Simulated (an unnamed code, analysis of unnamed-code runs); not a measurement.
## The hydrogen on a lattice site H_Cl in NaCl (Fm-3m) at charge 0

Wanted: the geometry of H_Cl at charge 0 in NaCl (Fm-3m), and the states that it brings. We take a cell of 64 host atoms with 1 Cl taken out and 1 H put in.

Main program and level: unnamed code; plane-wave PAW DFT, PBE; relaxation and single points of a defect supercell.

## (1) Starting point

The cell holds 64 atoms: 32 Na, 31 Cl and 1 H. Cell: a = 11.386 Å, b = 11.386 Å, c = 11.386 Å, α = 90.0°, β = 90.0°, γ = 90.0°. It derives from NaCl (space group Fm-3m). Nearest the centre at fractional (0.250, 0.500, 0.500): H31 at 0.00 Å, Na12 at 2.85 Å, Na25 at 2.85 Å, Na19 at 2.85 Å, Na27 at 2.85 Å, Na28 at 2.85 Å, Na57 at 2.85 Å, Cl21 at 4.03 Å.

Coordinates:

```xyz
64
Lattice="11.3863 0.0000 0.0000 0.0000 11.3863 0.0000 0.0000 0.0000 11.3863" Properties=species:S:1:pos:R:3 pbc="T T T"
Na    0.0000    0.0000    0.0000
Na    0.0000    2.8466    2.8466
Na    2.8466    0.0000    2.8466
Na    2.8466    2.8466    0.0000
Cl    0.0000    0.0000    2.8466
Cl    0.0000    2.8466    0.0000
Cl    2.8466    0.0000    0.0000
Cl    2.8466    2.8466    2.8466
Na    0.0000    0.0000    5.6932
Na    0.0000    2.8466    8.5398
Na    2.8466    0.0000    8.5398
Na    2.8466    2.8466    5.6932
Cl    0.0000    0.0000    8.5398
Cl    0.0000    2.8466    5.6932
Cl    2.8466    0.0000    5.6932
Cl    2.8466    2.8466    8.5398
Na    0.0000    5.6932    0.0000
Na    0.0000    8.5398    2.8466
Na    2.8466    5.6932    2.8466
Na    2.8466    8.5398    0.0000
Cl    0.0000    5.6932    2.8466
Cl    0.0000    8.5398    0.0000
Cl    2.8466    5.6932    0.0000
Cl    2.8466    8.5398    2.8466
Na    0.0000    5.6932    5.6932
Na    0.0000    8.5398    8.5398
Na    2.8466    5.6932    8.5398
Na    2.8466    8.5398    5.6932
Cl    0.0000    5.6932    8.5398
Cl    0.0000    8.5398    5.6932
H     2.8466    5.6932    5.6932
Cl    2.8466    8.5398    8.5398
Na    5.6932    0.0000    0.0000
Na    5.6932    2.8466    2.8466
Na    8.5398    0.0000    2.8466
Na    8.5398    2.8466    0.0000
Cl    5.6932    0.0000    2.8466
Cl    5.6932    2.8466    0.0000
Cl    8.5398    0.0000    0.0000
Cl    8.5398    2.8466    2.8466
Na    5.6932    0.0000    5.6932
Na    5.6932    2.8466    8.5398
Na    8.5398    0.0000    8.5398
Na    8.5398    2.8466    5.6932
Cl    5.6932    0.0000    8.5398
Cl    5.6932    2.8466    5.6932
Cl    8.5398    0.0000    5.6932
Cl    8.5398    2.8466    8.5398
Na    5.6932    5.6932    0.0000
Na    5.6932    8.5398    2.8466
Na    8.5398    5.6932    2.8466
Na    8.5398    8.5398    0.0000
Cl    5.6932    5.6932    2.8466
Cl    5.6932    8.5398    0.0000
Cl    8.5398    5.6932    0.0000
Cl    8.5398    8.5398    2.8466
Na    5.6932    5.6932    5.6932
Na    5.6932    8.5398    8.5398
Na    8.5398    5.6932    8.5398
Na    8.5398    8.5398    5.6932
Cl    5.6932    5.6932    8.5398
Cl    5.6932    8.5398    5.6932
Cl    8.5398    5.6932    5.6932
Cl    8.5398    8.5398    8.5398
```

The host's dielectric constants go in as inputs: 2.48 for the electrons alone, 6.54 with the ions, from a response run on this crystal (DFPT, PBE) at that run's own cell.

The cell's shortest repeat is 11.4 Å.

## (2) Geometry, PBE

Each atom starts 0.05 Å or so off its site in a random direction: a symmetric start keeps its symmetry, and would miss off-centre moves and Jahn–Teller distortions. Forces are taken at the zone centre alone.

Input file q0.relax_smeared/input.yaml:

```yaml
crystal:
  lattice:
    - [5.69317024, 0.0, 0.0]
    - [0.0, 5.69317024, 0.0]
    - [0.0, 0.0, 5.69317024]
  atoms:
    - { symbol: Na, position: [0.0, 0.0, 0.0] }
    - { symbol: Na, position: [0.0, 0.5, 0.5] }
    - { symbol: Na, position: [0.5, 0.0, 0.5] }
    - { symbol: Na, position: [0.5, 0.5, 0.0] }
    - { symbol: Cl, position: [0.0, 0.0, 0.5] }
    - { symbol: Cl, position: [0.0, 0.5, 0.0] }
    - { symbol: Cl, position: [0.5, 0.0, 0.0] }
    - { symbol: Cl, position: [0.5, 0.5, 0.5] }
  supercell: [2, 2, 2]
  defects: [{ substitution: { at: 30, symbol: H } }]
basis:
  ecutwfc: 420
  xc_grid: 2
hamiltonian:
  xc: pbe
kpoints:
  mp_grid: { grid: [1, 1, 1] }
scf:
  occupations: { method: fermi_dirac, width: 0.01 }
  max_iter: 60
output:
  forces: true
  charged_corrections: { epsilon: 2.48, static_epsilon: 6.54 }
relax:
  f_tol: 0.01
  max_steps: 80
  random_displacement: { amplitude: 0.05, seed: 4686 }
checkpoint:
  write: "../q0.relax_smeared.run"
  compress: false
  write_wavefunctions: true
  write_every: 100000
```

Run with:

```bash
$ dft run input.yaml --threads 4 --pin off --max-ram 14131MiB --backend cpu --events-out ev --progress --plain --runs-dir out
```

Numbers of over 12 decimals in the logs are rounded to 6 here.

What it wrote:

```text
[... repeated set-up lines and file paths are left out, and long positions are rounded to six places ...]
Engine: dft, aarch64-unknown-linux-gnu
Pseudopotentials: kind: paw
Pseudopotential: Na, paw, valence charge 9, recommended cutoff 420 eV (normal), Na.paw
Pseudopotential: Cl, paw, valence charge 7, recommended cutoff 420 eV (normal), Cl.paw
Pseudopotential: H, paw, valence charge 1, recommended cutoff 420 eV (normal), H.paw
Functional definition: PBE
  parameter kappa = 0.804
  parameter beta = 0.066725
  exchange = pbe_x(kappa = kappa, mu = beta*pi^2/3)
  correlation = pbe_c(beta = beta)
Crystal: 64 atoms, lattice volume = 1476.225 Å³
Basis set: ecut = 420 eV, 28887 PW (Γ), exchange–correlation on 160×160×160 points (8 copies of the dense FFT grid, shifted against one another)
Bands: 317, of which v1, the nominal top of the filled ones, is band 253 counted from 1 (252 counted from 0)
Symmetry: 1 space group operations
k-points: 1
Non-local potential: Na, projectors of the file, l = 0: 3, l = 1: 2, l = 2: 1
Non-local potential: Cl, projectors of the file, l = 0: 2, l = 1: 2, l = 2: 2
Non-local potential: H, projectors of the file, l = 0: 2, l = 1: 1
PAW form: soft (Blöchl's): semilocal exchange-correlation on the pseudo side does not see the compensation charge
PAW one-centre angular grid: Na, 110 points (default); XC on 64 Gauss nodes
PAW one-centre angular grid: Cl, 110 points (default); XC on 64 Gauss nodes
PAW one-centre angular grid: H, 110 points (default); XC on 64 Gauss nodes
Initial density: superposition of atomic densities (neutral atoms: chi_scale 0, normalization atom), corrected by the library's trained network
Initial wavefunctions: pseudopotential atomic-orbital guess
Functional: x = pbe(κ = 0.804, μ = 0.219515), c = pbe(β = 0.066725)
SCF iter   1: F=—  HF=-81158.320160 eV  |F-HF|=—  |Δ(HF+E_count)|=         —  Δρ=5.01e-4  dr2=8.79e-3  ethr=1.77e-3  ⟨swp⟩=6.0  Hψ=1122  notcnv=0  defer=7
preconditioner: auto → Resta (q_TF=auto, 2.282 Å⁻¹)  ε∞=2.6  [insulator: Δε(μ)=3.489 eV  Ē_g=12.097 eV  σ=0.010 eV  W_gap=1.00  n_scr=304 (ndim 8)  ℏωp=15.3 eV  f_vac=0.041  D(μ)=0.00/eV (n_scr^D=0)  ε∞_Penn≈2.6]
SCF iter   2: F=—  HF=-81158.285593 eV  |F-HF|=—  |Δ(HF+E_count)|=   3.46e-2  Δρ=3.16e-4  dr2=3.15e-3  ethr=1.74e-6  ⟨swp⟩=3.0  Hψ=705  notcnv=0  defer=60
SCF iter   3: F=—  HF=-81158.284749 eV  |F-HF|=—  |Δ(HF+E_count)|=   8.44e-4  Δρ=1.37e-4  dr2=6.90e-4  ethr=6.23e-7  ⟨swp⟩=2.0  Hψ=447  notcnv=0  defer=60
SCF iter   4: F=—  HF=-81158.273648 eV  |F-HF|=—  |Δ(HF+E_count)|=   1.11e-2  Δρ=7.25e-5  dr2=7.00e-5  ethr=1.36e-7  ⟨swp⟩=2.0  Hψ=482  notcnv=0  defer=60
SCF iter   5: F=—  HF=-81158.273652 eV  |F-HF|=—  |Δ(HF+E_count)|=   4.68e-6  Δρ=2.24e-5  dr2=6.17e-6  ethr=1.38e-8  ⟨swp⟩=2.0  Hψ=475  notcnv=0  defer=60
SCF iter   6: F=-81158.273653 eV  HF=-81158.273653 eV  |F-HF|=5.85e-8  |Δ(HF+E_count)|=   3.42e-7  Δρ=3.22e-6  dr2=1.56e-7  ethr=4.94e-10  ⟨swp⟩=4.0  Hψ=915  notcnv=0
SCF 1 converged in 6 iterations: F = -81158.273653 eV  dr2 = 1.56e-7
  greatest PAW one-centre occupation: 0.999 electrons in one spin orbital (limit 2), on the Na atom at site 11 (counted from 0), in its partial waves of l = 0
relax step   1: F+E_penalty+E_count = -81158.27365286 eV  Δ(F+E_penalty+E_count) = +0.000e0 eV  max|allowed force component| = 2.626e-1 eV/Å  Δτ_max = 0.0000 Å  (6 SCF iters, dr2 threshold 2.50e-6 eV, accepted)
[... the SCF cycles and remarks between the steps are left out from here to the last step ...]
relax step   2: F+E_penalty+E_count = -81158.48052262 eV  Δ(F+E_penalty+E_count) = -2.069e-1 eV  max|allowed force component| = 9.355e-2 eV/Å  Δτ_max = 0.1110 Å  (6 SCF iters, dr2 threshold 4.31e-6 eV, accepted)
relax step   3: F+E_penalty+E_count = -81158.51801047 eV  Δ(F+E_penalty+E_count) = -3.749e-2 eV  max|allowed force component| = 3.696e-2 eV/Å  Δτ_max = 0.0438 Å  (6 SCF iters, dr2 threshold 5.47e-7 eV, accepted)
relax step   4: F+E_penalty+E_count = -81158.52486357 eV  Δ(F+E_penalty+E_count) = -6.853e-3 eV  max|allowed force component| = 1.254e-2 eV/Å  Δτ_max = 0.0328 Å  (6 SCF iters, dr2 threshold 1.73e-7 eV, accepted)
SCF iter   1: F=—  HF=-81158.543573 eV  |F-HF|=—  |Δ(HF+E_count)|=         —  Δρ=6.21e-4  dr2=4.82e-3  ethr=6.78e-6  ⟨swp⟩=6.0  Hψ=852  notcnv=0  defer=60
SCF iter   2: F=—  HF=-81158.541999 eV  |F-HF|=—  |Δ(HF+E_count)|=   1.57e-3  Δρ=3.14e-4  dr2=1.28e-3  ethr=9.52e-7  ⟨swp⟩=2.0  Hψ=589  notcnv=0  defer=60
SCF iter   3: F=—  HF=-81158.541394 eV  |F-HF|=—  |Δ(HF+E_count)|=   6.05e-4  Δρ=2.14e-5  dr2=8.81e-6  ethr=2.53e-7  ⟨swp⟩=2.0  Hψ=514  notcnv=0  defer=60
SCF iter   4: F=—  HF=-81158.525366 eV  |F-HF|=—  |Δ(HF+E_count)|=   1.60e-2  Δρ=1.61e-5  dr2=3.80e-6  ethr=1.74e-9  ⟨swp⟩=2.0  Hψ=514  notcnv=0  defer=60
SCF iter   5: F=—  HF=-81158.525368 eV  |F-HF|=—  |Δ(HF+E_count)|=   2.83e-6  Δρ=5.49e-6  dr2=3.40e-7  ethr=7.51e-10  ⟨swp⟩=2.0  Hψ=454  notcnv=0  defer=60
SCF iter   6: F=-81158.525369 eV  HF=-81158.525369 eV  |F-HF|=7.89e-9  |Δ(HF+E_count)|=   2.11e-7  Δρ=1.07e-6  dr2=1.70e-8  ethr=1.98e-11  ⟨swp⟩=4.0  Hψ=921  notcnv=0
SCF 5 converged in 6 iterations: F = -81158.525369 eV  dr2 = 1.70e-8
relax step   5: F+E_penalty+E_count = -81158.52536869 eV  Δ(F+E_penalty+E_count) = -5.051e-4 eV  max|allowed force component| = 1.790e-3 eV/Å  Δτ_max = 0.0175 Å  (6 SCF iters, accepted)
NSCF: frozen V_eff on 1 k-points
the band table was solved once a step of the walk had ended and its energy, with any forces and stress, was formed, with the checks that follow a solve (1265 applications of the Hamiltonian). They found nothing against the state; [...]
SCF converged after 6 iterations
Free energy (F): -81158.525369 eV
Harris-Foulkes:  -81158.525369 eV  (|F-HF|=7.89e-9)
Internal energy: -81158.525369 eV  (E = F + TS)
E sigma→0 (E₀):  -81158.525369 eV
Fermi energy:    3.955842 eV
--- Per-component energies (eV) ---
  E_band       = -7657.871668
  E_kinetic    = 8898.719380
  E_local      = -49467.821949  (includes V_loc(G=0)·N_el)
  E_nonlocal   = 4565.279203
  E_hartree    = 17478.547327
  E_xc         = -4602.971956
  E_vxc        = -5430.024931  (∫ρ·V_xc dr)
  E_paw        = -28862.253759  (= ΣΔE_a)
  E_vpaw       = -1181.105122  (= ΣTr[D̂ρ^β])
  E_aug_tail   = 0.000552  (compensation charges beyond the density's cutoff)
  E_ewald      = -29168.024167
  E_smearing   = -0.000000  (= −TS)
  E_closure    = -0.000000  (closes the sum)
  Σ components = -81158.525369   (vs F -81158.525369, Δ=0.00e0)
--- Forces (eV/Å), atoms counted from 1 ---
  atom   1  Na     0.00004004    -0.00015077     0.00006681
  atom   2  Na     0.00003022    -0.00016325     0.00027840
  [... 5 atoms left out ...]
  atom   8  Cl    -0.00006305    -0.00025509    -0.00033503
  [... 3 atoms left out ...]
  atom  12  Na     0.00001151     0.00178723    -0.00002452
  [... 3 atoms left out ...]
  atom  16  Cl     0.00004212    -0.00011406     0.00038812
  [... 2 atoms left out ...]
  atom  19  Na     0.00015886    -0.00025685    -0.00013243
  [... 5 atoms left out ...]
  atom  25  Na     0.00018348    -0.00039995     0.00000316
  [... 1 atom left out ...]
  atom  27  Na    -0.00014268    -0.00029978     0.00028261
  atom  28  Na    -0.00008337     0.00138574    -0.00011939
  [... 1 atom left out ...]
  atom  30  Cl     0.00001229     0.00016694     0.00008081
  atom  31  H      0.00021869    -0.00137383    -0.00017206
  [... 25 atoms left out ...]
  atom  57  Na    -0.00019859    -0.00032322    -0.00030528
  [... 7 atoms left out ...]
  max |Σ_I F_I| component: 2.10e-4 eV/Å
--- Band table (eV) ---
  k-point 0: bands = ["-48.2399", "-48.2361", "-48.2359", "-48.2354", [... 309 left out ...] "10.4336", "10.4336", "10.5252", "10.5253"]
--- Relaxed structure (5 steps of the walk, 5 accepted, 0 SCFs on fresh bases) ---
  F+E_penalty+E_count = -81158.52536869 eV   max|allowed force component| = 1.790e-3 eV/Å
  atoms:
    - { symbol: Na, position: [0.000210, -0.000389, 0.000324] }
    - { symbol: Na, position: [-0.000130, 0.249550, 0.250248] }
    [... 5 atoms left out ...]
    - { symbol: Cl, position: [0.249936, 0.251349, 0.252155] }
    [... 3 atoms left out ...]
    - { symbol: Na, position: [0.249930, 0.259647, 0.500339] }
    [... 3 atoms left out ...]
    - { symbol: Cl, position: [0.249929, 0.251337, 0.748513] }
    [... 2 atoms left out ...]
    - { symbol: Na, position: [0.249917, 0.499617, 0.261228] }
    [... 5 atoms left out ...]
    - { symbol: Na, position: [0.010822, 0.499629, 0.500347] }
    [... 1 atom left out ...]
    - { symbol: Na, position: [0.249926, 0.499615, 0.739356] }
    - { symbol: Na, position: [0.249934, 0.737983, 0.500353] }
    [... 1 atom left out ...]
    - { symbol: Cl, position: [0.001630, 0.747833, 0.500342] }
    - { symbol: H, position: [0.249872, 0.500378, 0.500423] }
    [... 25 atoms left out ...]
    - { symbol: Na, position: [0.489109, 0.499625, 0.500377] }
    [... 7 atoms left out ...]
```

Wall time 39 s (4 threads of Arm Neoverse V2, shared host); peak memory 1.6 GiB.

Relaxation path:

| step | energy less that of the first step (eV) | largest force component (eV/Å) |
| --- | --- | --- |
| 1 | 0.0000 | 0.2626 |
| 2 | -0.2069 | 0.0935 |
| 3 | -0.2444 | 0.0370 |
| 4 | -0.2512 | 0.0125 |
| 5 | -0.2517 | 0.0018 |

The atoms that moved most (Å, from the sites as typed, ahead of the random displacement, the mean shift of all atoms taken out):

| atom | dx | dy | dz | length |
| --- | --- | --- | --- | --- |
| Na28 | 0.000 | -0.132 | 0.000 | 0.132 |
| Na27 | 0.000 | 0.000 | -0.125 | 0.125 |
| Na25 | 0.124 | 0.001 | 0.000 | 0.124 |
| Na19 | 0.000 | 0.000 | 0.124 | 0.124 |
| Na57 | -0.123 | 0.000 | 0.000 | 0.123 |
| Na12 | 0.000 | 0.115 | 0.000 | 0.115 |
| Cl16 | 0.000 | 0.020 | -0.021 | 0.029 |
| Cl8 | 0.000 | 0.020 | 0.021 | 0.029 |

The largest force component ends at 0.0018 eV/Å, within the tolerance of 0.01 eV/Å. The energy fell by 0.25 eV, counted from the randomly displaced start.

Neighbours of H31 at the end:

| atom | distance (Å) |
| --- | --- |
| Na28 | 2.705 |
| Na27 | 2.721 |
| Na25 | 2.722 |
| Na19 | 2.724 |
| Na57 | 2.724 |
| Na12 | 2.741 |
| Cl32 | 3.991 |
| Cl30 | 3.991 |
| Cl24 | 3.992 |
| Cl62 | 3.992 |
| Cl29 | 3.996 |
| Cl61 | 3.997 |
| Cl21 | 3.998 |
| Cl53 | 3.998 |
| Cl16 | 4.003 |
| Cl14 | 4.003 |

[end of part 1 of 2]

[Logs are printed without paths, hosts, clocks, repeated set-up lines and the standing remarks that a program may print on its own settings, such as how far it seeks lower states.]

[Hosts, paths, dates, database ids (printed as entryN), source tags and the programs' standing remarks are cut or masked in the printed files.]

[A defect's name tells the site on which it was built; relaxed atoms can leave that site.]

[For some hosts the program warned that the k-mesh of the response run may be too coarse for force constants and the static dielectric constant; such warnings are not shown here.]
